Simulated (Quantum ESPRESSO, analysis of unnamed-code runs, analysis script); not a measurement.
Records of electronic-structure calculations.

## V_O in Li2O (Fm-3m): levels at two cutoffs (Quantum ESPRESSO)

The cell holds 80 atoms: 54 Li and 26 O. Its edges and angles: a = 9.685 Å, b = 9.685 Å, c = 9.685 Å, α = 60.0°, β = 60.0°, γ = 60.0°. It derives from Li2O (space group Fm-3m). Nearest the centre at fractional (0.667, 0.333, 0.667): Li31 at 2.05 Å, Li62 at 2.05 Å, Li40 at 2.05 Å, Li34 at 2.06 Å, Li44 at 2.06 Å, Li58 at 2.06 Å, Li68 at 2.06 Å, Li71 at 2.07 Å.

| Property | Result |
| --- | --- |
| method | Quantum ESPRESSO plane-wave DFT, PBEsol, GBRV 1.5 PBEsol potentials; relaxation of all atoms of a defect supercell (and 2 further levels or steps) |
| program | Quantum ESPRESSO 7.5 and analysis script |
| settings of one run | k points one point (1/4, 1/4, 1/4), cutoff 367.354 eV, 163 bands, potential files Li: li_pbesol_v1.4.uspp.F.UPF, O: o_pbesol_v1.2.uspp.F.UPF, valence Li: 3.0, O: 6.0 e, potential kinds Li: us, O: us, strain -0.0035 linear, eps taken at zero strain, pp set GBRV 1.5 PBEsol, ecut scale 0.6, cell from relaxed with Quantum ESPRESSO at this level in an earlier run |
| cost | 6 runs, 57 min in all on 2 MPI ranks of Arm Neoverse V2, shared host (the runs of this entry) |
| notes | Keep in mind: one k-point off the zone centre stands for the whole zone; PBEsol makes the gap too small and tends to spread out bound carriers. |
| difference in the gap | 0.061 eV |
| largest difference in a level | 0.070 eV |
| largest difference in a formation energy | 0.163 eV |

The corrected levels differ by at most 0.070 eV, at (+2/+1), the gaps by 0.061 eV and the formation energies by 0.163 eV. The cutoff of 27 Ry gives (+2/+1) at 1.13 and (+1/0) at 2.48 eV above the valence top, in a gap of 4.85 eV (charges 0 to +2 were run).

[Hosts, paths, dates, database ids (printed as entryN), source tags and the programs' standing remarks are cut or masked in the printed files.]
